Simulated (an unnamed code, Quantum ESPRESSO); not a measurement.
# H: band edges in two programs

How far can the band-edge numbers of H be trusted? Compute them twice, with different programs.

Calculated with Quantum ESPRESSO 7.5 and the unnamed code; DFT PBEsol, scalar-relativistic, plane waves, PseudoDojo stringent norm-conserving pseudopotentials, in the first sound run; inputs show where later runs differ.

## (1) The starting structure

The structure is tetragonal, space group I4/mmm (No. 139). Conventional cell: a = 3.405 Å, b = 3.405 Å, c = 4.368 Å, α = 90.00°, β = 90.00°, γ = 90.00°. Nearest to H lie 1 H at 0.76 Å.

## (2) Ground state, Quantum ESPRESSO

The self-consistent density of the unstrained cell, on which its band runs build.

The input, scf.in:

```
&CONTROL
  calculation = 'scf'
  prefix      = 'x'
  outdir      = './tmp'
  pseudo_dir  = './pseudo'
  tprnfor     = .true.
  tstress     = .true.
/
&SYSTEM
  ibrav       = 0
  nat         = 2
  ntyp        = 1
  ecutwfc     = 72.0
  occupations = 'fixed'
  nbnd        = 3
/
&ELECTRONS
  conv_thr         = 1.0d-12
  mixing_beta      = 0.7
  electron_maxstep = 100
/
ATOMIC_SPECIES
 H       1.0080  H.upf
CELL_PARAMETERS angstrom
    -1.702294959    1.702294959    2.183943510
     1.702294959   -1.702294959    2.183943510
     1.702294959    1.702294959   -2.183943510
ATOMIC_POSITIONS crystal
 H      0.913190277   0.913190277   0.000000000
 H      0.086809723   0.086809723   0.000000000
K_POINTS automatic
 8 8 8 0 0 0
```

On the command line:

```console
$ OMP_NUM_THREADS=1 mpirun -n 4 pw.x -nk 4 -in scf.in > scf.out
```

The program printed:

```text
Program PWSCF v.7.5

     This program is part of the open-source Quantum ESPRESSO suite
     for quantum simulation of materials; please cite
         "P. Giannozzi et al., J. Phys.:Condens. Matter 21 395502 (2009);
         "P. Giannozzi et al., J. Phys.:Condens. Matter 29 465901 (2017);
         "P. Giannozzi et al., J. Chem. Phys. 152 154105 (2020);
     in publications or presentations arising from this work. More details at

     Message from routine setup:
     using ibrav=0 with symmetry is DISCOURAGED, use correct ibrav instead

     G-vector sticks info
     --------------------
     sticks:   dense  smooth     PW     G-vecs:    dense   smooth      PW
     Sum         859     859    299                14167    14167    2925

     Using Slab Decomposition

     bravais-lattice index     =            0
     lattice parameter (alat)  =       6.1424  a.u.
     unit-cell volume          =     170.8314 (a.u.)^3
     number of atoms/cell      =            2
     number of atomic types    =            1
     number of electrons       =         2.00
     number of Kohn-Sham states=            3
     kinetic-energy cutoff     =      72.0000  Ry
     charge density cutoff     =     288.0000  Ry
     scf convergence threshold =      1.0E-12
     mixing beta               =       0.7000
     number of iterations used =            8  plain     mixing
     Exchange-correlation= PBESOL
                           (   1   4  10   8   0   0   0)

     celldm(1)=   6.142402  celldm(2)=   0.000000  celldm(3)=   0.000000
     celldm(4)=   0.000000  celldm(5)=   0.000000  celldm(6)=   0.000000

     crystal axes: (cart. coord. in units of alat)
               a(1) = (  -0.523715   0.523715   0.671896 )
               a(2) = (   0.523715  -0.523715   0.671896 )
               a(3) = (   0.523715   0.523715  -0.671896 )

     reciprocal axes: (cart. coord. in units 2 pi/alat)
               b(1) = (  0.000000  0.954717  0.744163 )
               b(2) = (  0.954717  0.000000  0.744163 )
               b(3) = (  0.954717  0.954717  0.000000 )

     PseudoPot. # 1 for H  read from file:
     ./pseudo/H.upf
     Pseudo is Norm-conserving, Zval =  1.0
     Using radial grid of 1180 points,  3 beta functions with:
                l(1) =   0
                l(2) =   0
                l(3) =   1

     atomic species   valence    mass     pseudopotential
     H                 1.00     1.00800     H ( 1.00)

     16 Sym. Ops., with inversion, found

   Cartesian axes

     site n.     atom                  positions (alat units)
         1        H      tau(   1) = (   0.0000000   0.0000000   1.2271377  )
         2        H      tau(   2) = (  -0.0000000  -0.0000000   0.1166542  )

     number of k points=    59
                       cart. coord. in units 2pi/alat
        k(    1) = (   0.0000000   0.0000000   0.0000000), wk =   0.0039062
        k(    2) = (   0.1193396   0.1193396   0.0000000), wk =   0.0156250
        k(    3) = (   0.2386792   0.2386792   0.0000000), wk =   0.0156250
        k(    4) = (   0.3580188   0.3580188   0.0000000), wk =   0.0156250
        k(    5) = (  -0.4773584  -0.4773584   0.0000000), wk =   0.0078125
        k(    6) = (   0.1193396   0.0000000   0.0930204), wk =   0.0312500
        k(    7) = (   0.2386792   0.1193396   0.0930204), wk =   0.0625000
        k(    8) = (   0.3580188   0.2386792   0.0930204), wk =   0.0625000
        k(    9) = (   0.4773584   0.3580188   0.0930204), wk =   0.0625000
        k(   10) = (   0.2386792   0.0000000   0.1860407), wk =   0.0312500
        k(   11) = (   0.3580188   0.1193396   0.1860407), wk =   0.0625000
        k(   12) = (   0.4773584   0.2386792   0.1860407), wk =   0.0625000
        k(   13) = (   0.5966980   0.3580188   0.1860407), wk =   0.0312500
        k(   14) = (   0.1193396  -0.1193396   0.1860407), wk =   0.0312500
        k(   15) = (   0.3580188   0.0000000   0.2790611), wk =   0.0312500
        k(   16) = (   0.4773584   0.1193396   0.2790611), wk =   0.0625000
[...]
k(   52) = (   0.0000000   0.4773584   0.0000000), wk =   0.0156250
        k(   53) = (   0.1193396   0.5966980   0.0000000), wk =   0.0312500
        k(   54) = (  -0.7160376  -0.2386792   0.0000000), wk =   0.0156250
        k(   55) = (   0.0000000   0.0000000   0.5581221), wk =   0.0078125
        k(   56) = (  -0.9547168  -0.1193396  -0.0930204), wk =   0.0312500
        k(   57) = (  -0.0000000   0.7160376  -0.0000000), wk =   0.0156250
        k(   58) = (  -0.8353772  -0.1193396  -0.0000000), wk =   0.0156250
        k(   59) = (  -0.9547168  -0.9547168  -0.7441629), wk =   0.0039062

     Dense  grid:    14167 G-vectors     FFT dimensions: (  36,  36,  36)

     Initial potential from superposition of free atoms

     starting charge       2.0000, renormalised to       2.0000
     Starting wfcs are    2 randomized atomic wfcs +    1 random wfcs

     per-process dynamical memory:    13.6 Mb

     Self-consistent Calculation

     iteration #  1     ecut=    72.00 Ry     beta= 0.70
     Davidson diagonalization with overlap
     ethr =  1.00E-02,  avg # of iterations =  5.1

     total energy              =      -2.28957933 Ry
     estimated scf accuracy    <       0.10462754 Ry

     iteration #  2     ecut=    72.00 Ry     beta= 0.70
     Davidson diagonalization with overlap
     ethr =  5.23E-03,  avg # of iterations =  1.0

     total energy              =      -2.29537826 Ry
     estimated scf accuracy    <       0.00150894 Ry

     iteration #  3     ecut=    72.00 Ry     beta= 0.70
     Davidson diagonalization with overlap
     ethr =  7.54E-05,  avg # of iterations =  2.3

     total energy              =      -2.29554921 Ry
     estimated scf accuracy    <       0.00000504 Ry

     iteration #  4     ecut=    72.00 Ry     beta= 0.70
     Davidson diagonalization with overlap
     ethr =  2.52E-07,  avg # of iterations =  3.3

     total energy              =      -2.29555042 Ry
     estimated scf accuracy    <       0.00000017 Ry

     iteration #  5     ecut=    72.00 Ry     beta= 0.70
     Davidson diagonalization with overlap
     ethr =  8.74E-09,  avg # of iterations =  1.2

     total energy              =      -2.29555045 Ry
     estimated scf accuracy    <          3.0E-10 Ry

     iteration #  6     ecut=    72.00 Ry     beta= 0.70
     Davidson diagonalization with overlap
     ethr =  1.50E-11,  avg # of iterations =  2.0

     total energy              =      -2.29555045 Ry
     estimated scf accuracy    <          4.0E-12 Ry

     iteration #  7     ecut=    72.00 Ry     beta= 0.70
     Davidson diagonalization with overlap
     ethr =  2.02E-13,  avg # of iterations =  2.0

     End of self-consistent calculation

          k = 0.0000 0.0000 0.0000 (  1779 PWs)   bands (ev):

   -10.0914   5.1708   8.5132

          k = 0.1193 0.1193 0.0000 (  1755 PWs)   bands (ev):

    -9.8830   4.6806   7.8625

          k = 0.2387 0.2387 0.0000 (  1766 PWs)   bands (ev):

    -9.3344   3.7311   6.7026

          k = 0.3580 0.3580 0.0000 (  1766 PWs)   bands (ev):

    -8.7024   2.9743   5.8354

          k =-0.4774-0.4774 0.0000 (  1772 PWs)   bands (ev):

    -8.4080   2.6961   5.5270

          k = 0.1193 0.0000 0.0930 (  1765 PWs)   bands (ev):

    -9.9188   4.4121   8.7648

          k = 0.2387 0.1193 0.0930 (  1766 PWs)   bands (ev):

    -9.5373   3.6586   7.5826

          k = 0.3580 0.2387 0.0930 (  1764 PWs)   bands (ev):

    -8.9358   2.9934   6.1108

          k = 0.4774 0.3580 0.0930 (  1766 PWs)   bands (ev):

    -8.4537   2.8770   4.8083

          k = 0.2387 0.0000 0.1860 (  1770 PWs)   bands (ev):

    -9.4595   2.8677   8.9657

          k = 0.3580 0.1193 0.1860 (  1764 PWs)   bands (ev):

    -9.0215   2.2142   7.3212

          k = 0.4774 0.2387 0.1860 (  1758 PWs)   bands (ev):

    -8.5512   2.2255   5.2295

          k = 0.5967 0.3580 0.1860 (  1754 PWs)   bands (ev):

    -8.3469   3.0103   3.5809

          k = 0.1193-0.1193 0.1860 (  1771 PWs)   bands (ev):

    -9.6320   3.3293   9.7290

          k = 0.3580 0.0000 0.2791 (  1767 PWs)   bands (ev):

    -8.9188   1.4414   8.7333

          k = 0.4774 0.1193 0.2791 (  1767 PWs)   bands (ev):

    -8.6321   1.2290   7.0465

          k = 0.5967 0.2387 0.2791 (  1756 PWs)   bands (ev):

[...]
k = 0.1193-0.2387 0.2791 (  1766 PWs)   bands (ev):

[...]
k =-0.4774-0.0000-0.3721 (  1762 PWs)   bands (ev):

[...]
k =-0.3580 0.1193-0.3721 (  1766 PWs)   bands (ev):

[...]
k =-0.2387 0.2387-0.3721 (  1763 PWs)   bands (ev):

[...]
k = 0.2387 0.2387 0.1860 (  1768 PWs)   bands (ev):

[...]
k = 0.0000-0.1193 0.2791 (  1767 PWs)   bands (ev):

[...]
k = 0.0000-0.2387 0.3721 (  1763 PWs)   bands (ev):

[...]
k = 0.1193-0.1193 0.3721 (  1768 PWs)   bands (ev):

[...]
k =-0.9547-0.3580-0.2791 (  1762 PWs)   bands (ev):

[...]
k =-0.8354-0.2387-0.2791 (  1760 PWs)   bands (ev):

[...]
k =-0.0000 0.4774-0.1860 (  1766 PWs)   bands (ev):

[...]
k =-0.8354-0.3580-0.1860 (  1762 PWs)   bands (ev):

[...]
k =-0.7160-0.2387-0.1860 (  1759 PWs)   bands (ev):

[...]
k = 0.0000 0.3580-0.0930 (  1751 PWs)   bands (ev):

[...]
k = 0.1193 0.4774-0.0930 (  1768 PWs)   bands (ev):

[...]
k =-0.7160-0.3580-0.0930 (  1764 PWs)   bands (ev):

[...]
k = 0.0000 0.2387 0.0000 (  1765 PWs)   bands (ev):

[...]
k = 0.1193 0.3580 0.0000 (  1758 PWs)   bands (ev):

[...]
k = 0.2387 0.4774 0.0000 (  1768 PWs)   bands (ev):

[...]
k =-0.5967-0.3580 0.0000 (  1754 PWs)   bands (ev):

[...]
k = 0.4774 0.4774 0.3721 (  1760 PWs)   bands (ev):

[...]
k = 0.0000 0.0000 0.3721 (  1771 PWs)   bands (ev):

[...]
k = 0.0000-0.1193 0.4651 (  1772 PWs)   bands (ev):

[...]
k =-0.9547-0.2387-0.1860 (  1763 PWs)   bands (ev):

[...]
k =-0.8354-0.1193-0.1860 (  1763 PWs)   bands (ev):

[...]
k =-0.0000 0.5967-0.0930 (  1760 PWs)   bands (ev):

[...]
k =-0.8354-0.2387-0.0930 (  1755 PWs)   bands (ev):

[...]
k = 0.0000 0.4774 0.0000 (  1753 PWs)   bands (ev):

    -8.7776   3.2152   4.3111

          k = 0.1193 0.5967 0.0000 (  1754 PWs)   bands (ev):

    -8.3546   3.3069   3.4814

          k =-0.7160-0.2387 0.0000 (  1752 PWs)   bands (ev):

    -8.1723   2.9591   4.2783

          k = 0.0000 0.0000 0.5581 (  1771 PWs)   bands (ev):

    -8.3189   1.5397   8.7915

          k =-0.9547-0.1193-0.0930 (  1761 PWs)   bands (ev):

    -8.0793   1.6545   6.2285

          k =-0.0000 0.7160-0.0000 (  1756 PWs)   bands (ev):

    -8.1165   2.2767   4.3358

          k =-0.8354-0.1193-0.0000 (  1752 PWs)   bands (ev):

    -8.0211   1.9217   5.9874

          k =-0.9547-0.9547-0.7442 (  1796 PWs)   bands (ev):

    -7.9633   1.5646   7.1166

     highest occupied, lowest unoccupied level (ev):    -7.9633    0.8496

!    total energy              =      -2.29555045 Ry
     estimated scf accuracy    <          3.9E-13 Ry

     The total energy is the sum of the following terms:
     one-electron contribution =      -1.09890323 Ry
     hartree contribution      =       0.76801859 Ry
     xc contribution           =      -1.32728391 Ry
     ewald contribution        =      -0.63738190 Ry

     convergence has been achieved in   7 iterations

     Forces acting on atoms (cartesian axes, Ry/au):

     atom    1 type  1   force =    -0.00000000   -0.00000000   -0.00003305
     atom    2 type  1   force =     0.00000000    0.00000000    0.00003305

     Total force =     0.000047     Total SCF correction =     0.000000

     Computing stress (Cartesian axis) and pressure

          total   stress  (Ry/bohr**3)                   (kbar)     P=        0.21
   0.00000107  -0.00000000  -0.00000000            0.16       -0.00       -0.00
  -0.00000000   0.00000107  -0.00000000           -0.00        0.16       -0.00
  -0.00000000  -0.00000000   0.00000207           -0.00       -0.00        0.30

     Writing all to output data dir ./tmp/x.save/ :
     XML data file, charge density, pseudopotentials, collected wavefunctions

   JOB DONE.
```

Run time: 1.8 s. Hardware: 4 MPI ranks of Arm Neoverse V2, shared host; peak memory 0.08 GiB.

This step gave:

```
free energy                  : -31.23 eV
energy per atom              : -15.62 eV
volume per atom              : 12.66 Å³
pressure                     : 0.02067 GPa
gap on the ground-state mesh : 8.813 eV
```

At this level the gap is 8.81 eV on the k-mesh of the self-consistent run, which can miss the band edges.

## (3) Bands over the whole zone, Quantum ESPRESSO

Transport needs the bands over the whole zone. They are solved at fixed density on 14×14×14 points, with empty bands.

The input, nscf.in:

```
&CONTROL
  verbosity = 'high'
  calculation = 'nscf'
  prefix      = 'x'
  outdir      = './tmp'
  pseudo_dir  = './pseudo'
/
&SYSTEM
  nbnd = 9
  ibrav       = 0
  nat         = 2
  ntyp        = 1
  ecutwfc     = 72.0
  occupations = 'fixed'
/
&ELECTRONS
  diago_full_acc = .true.
  diago_thr_init = 1.0d-9
  conv_thr         = 1.0d-12
  mixing_beta      = 0.7
  electron_maxstep = 100
/
ATOMIC_SPECIES
 H       1.0080  H.upf
CELL_PARAMETERS angstrom
    -1.702294959    1.702294959    2.183943510
     1.702294959   -1.702294959    2.183943510
     1.702294959    1.702294959   -2.183943510
ATOMIC_POSITIONS crystal
 H      0.913190277   0.913190277   0.000000000
 H      0.086809723   0.086809723   0.000000000
K_POINTS automatic
 14 14 14 0 0 0
```

On the command line:

```console
$ OMP_NUM_THREADS=1 mpirun -n 4 pw.x -nk 4 -in nscf.in > nscf.out
```

The program printed:

```text
[banner, memory and clock lines left out]
Program PWSCF v.7.5

     Atomic positions and unit cell read from directory:
     ./tmp/x.save/

     Message from routine setup:
     using ibrav=0 with symmetry is DISCOURAGED, use correct ibrav instead

     G-vector sticks info

     bravais-lattice index     =            0
     lattice parameter (alat)  =       6.1424  a.u.
     unit-cell volume          =     170.8314 (a.u.)^3
     number of atoms/cell      =            2
     number of atomic types    =            1
     number of electrons       =         2.00
     number of Kohn-Sham states=            9
     kinetic-energy cutoff     =      72.0000  Ry
     charge density cutoff     =     288.0000  Ry
     Exchange-correlation= PBESOL
                           (   1   4  10   8   0   0   0)

     celldm(1)=   6.142402  celldm(2)=   0.000000  celldm(3)=   0.000000
     celldm(4)=   0.000000  celldm(5)=   0.000000  celldm(6)=   0.000000

     crystal axes: (cart. coord. in units of alat)
               a(1) = (  -0.523715   0.523715   0.671896 )
               a(2) = (   0.523715  -0.523715   0.671896 )
               a(3) = (   0.523715   0.523715  -0.671896 )

     reciprocal axes: (cart. coord. in units 2 pi/alat)
               b(1) = (  0.000000  0.954717  0.744163 )
               b(2) = (  0.954717  0.000000  0.744163 )
               b(3) = (  0.954717  0.954717  0.000000 )

     PseudoPot. # 1 for H  read from file:
     ./pseudo/H.upf
     Pseudo is Norm-conserving, Zval =  1.0
     Using radial grid of 1180 points,  3 beta functions with:
                l(1) =   0
                l(2) =   0
                l(3) =   1

     atomic species   valence    mass     pseudopotential
     H                 1.00     1.00800     H ( 1.00)

     16 Sym. Ops., with inversion, found

   Cartesian axes

     site n.     atom                  positions (alat units)
         1        H      tau(   1) = (   0.0000000   0.0000000   1.2271377  )
         2        H      tau(   2) = (  -0.0000000  -0.0000000   0.1166542  )

   Crystallographic axes

     site n.     atom                  positions (cryst. coord.)
         1        H      tau(   1) = (  0.9131903  0.9131903  0.0000000  )
         2        H      tau(   2) = (  0.0868097  0.0868097 -0.0000000  )

     number of k points=   244
                       cart. coord. in units 2pi/alat
        k(    1) = (   0.0000000   0.0000000   0.0000000), wk =   0.0007289
        k(    2) = (   0.0681941   0.0681941   0.0000000), wk =   0.0029155
        k(    3) = (   0.1363881   0.1363881   0.0000000), wk =   0.0029155
        k(    4) = (   0.2045822   0.2045822   0.0000000), wk =   0.0029155
        k(    5) = (   0.2727762   0.2727762   0.0000000), wk =   0.0029155
        k(    6) = (   0.3409703   0.3409703   0.0000000), wk =   0.0029155
        [...]

                       cryst. coord.
        k(    1) = (   0.0000000   0.0000000   0.0000000), wk =   0.0007289
        k(    2) = (   0.0000000  -0.0000000   0.0714286), wk =   0.0029155
        k(    3) = (   0.0000000  -0.0000000   0.1428571), wk =   0.0029155
        k(    4) = (  -0.0000000   0.0000000   0.2142857), wk =   0.0029155
        k(    5) = (   0.0000000  -0.0000000   0.2857143), wk =   0.0029155
        k(    6) = (  -0.0000000   0.0000000   0.3571429), wk =   0.0029155
        [...]

     Dense  grid:    14167 G-vectors     FFT dimensions: (  36,  36,  36)

     Dynamical RAM for                 wfc:       0.24 MB

     Dynamical RAM for     wfc (w. buffer):       0.24 MB

     Dynamical RAM for           str. fact:       0.22 MB

     Dynamical RAM for           local pot:       0.00 MB

     Dynamical RAM for          nlocal pot:       0.27 MB

     Dynamical RAM for                qrad:       0.23 MB

     Dynamical RAM for          rho,v,vnew:       1.72 MB

     Dynamical RAM for           G-vectors:       0.92 MB

     Dynamical RAM for          h,s,v(r/c):       0.01 MB

     Dynamical RAM for          <psi|beta>:       0.00 MB

     Dynamical RAM for                 psi:       0.48 MB

     Dynamical RAM for                hpsi:       0.48 MB

     Dynamical RAM for      wfcinit/wfcrot:       0.49 MB

     The potential is recalculated from file :
     ./tmp/x.save/charge-density

     Starting wfcs are    2 randomized atomic wfcs +    7 random wfcs

     Band Structure Calculation
     Davidson diagonalization with overlap

     Computing kpt #:     1  of    61 on this pool

     Computing kpt #:     2  of    61 on this pool

     Computing kpt #:     3  of    61 on this pool

     Computing kpt #:     4  of    61 on this pool

     Computing kpt #:     5  of    61 on this pool

     Computing kpt #:     6  of    61 on this pool

     Computing kpt #:     7  of    61 on this pool

     Computing kpt #:     8  of    61 on this pool

     Computing kpt #:     9  of    61 on this pool

     Computing kpt #:    10  of    61 on this pool

     Computing kpt #:    11  of    61 on this pool

     Computing kpt #:    12  of    61 on this pool

     Computing kpt #:    13  of    61 on this pool

     Computing kpt #:    14  of    61 on this pool

     Computing kpt #:    15  of    61 on this pool

     Computing kpt #:    16  of    61 on this pool

[...]
Computing kpt #:    54  of    61 on this pool

     Computing kpt #:    55  of    61 on this pool

     Computing kpt #:    56  of    61 on this pool

     Computing kpt #:    57  of    61 on this pool

     Computing kpt #:    58  of    61 on this pool

     Computing kpt #:    59  of    61 on this pool

     Computing kpt #:    60  of    61 on this pool

     Computing kpt #:    61  of    61 on this pool

     ethr =  1.00E-09,  avg # of iterations = 21.0

     End of band structure calculation

          k = 0.0000 0.0000 0.0000 (  1779 PWs)   bands (ev):

   -10.0914   5.1708   8.5132  14.6495  14.6495  16.6687  16.6687  17.9837
    18.3716

          k = 0.0682 0.0682 0.0000 (  1775 PWs)   bands (ev):

   -10.0220   4.9962   8.2756  14.0538  14.9305  15.6136  17.1111  18.5965
    18.6921

          k = 0.1364 0.1364 0.0000 (  1759 PWs)   bands (ev):

    -9.8216   4.5536   7.7010  12.9813  14.2474  14.9337  16.5981  18.2871
    20.0049

          k = 0.2046 0.2046 0.0000 (  1762 PWs)   bands (ev):

    -9.5147   4.0033   7.0254  11.9628  12.7876  13.0873  17.5012  19.9190
    21.2584

     [... levels at further points cut ...]
          k =-0.9547-0.9547-0.7442 (  1796 PWs)   bands (ev):

    -7.9633   1.5646   7.1166   8.1183   8.1183  10.2990  22.0167  23.3120
    28.1464

     highest occupied, lowest unoccupied level (ev):    -7.9633    0.8496

     XML data file, pseudopotentials, collected wavefunctions
```

Run time: 7.4 s. Hardware: 4 MPI ranks; peak memory 0.08 GiB.

This step gave:

```yaml
gap_on_the_band_mesh: 8.813 eV
```

(Part 1 of 4 ends here.)

[Launcher and loader lines and one remark on files are left out of these logs.]

[Logs are printed without paths, hosts, clocks, repeated set-up lines and the standing remarks that a program may print on its own settings, such as how far it seeks lower states.]

[Hosts, paths, dates, database ids (printed as entryN), source tags and the programs' standing remarks are cut or masked in the printed files.]
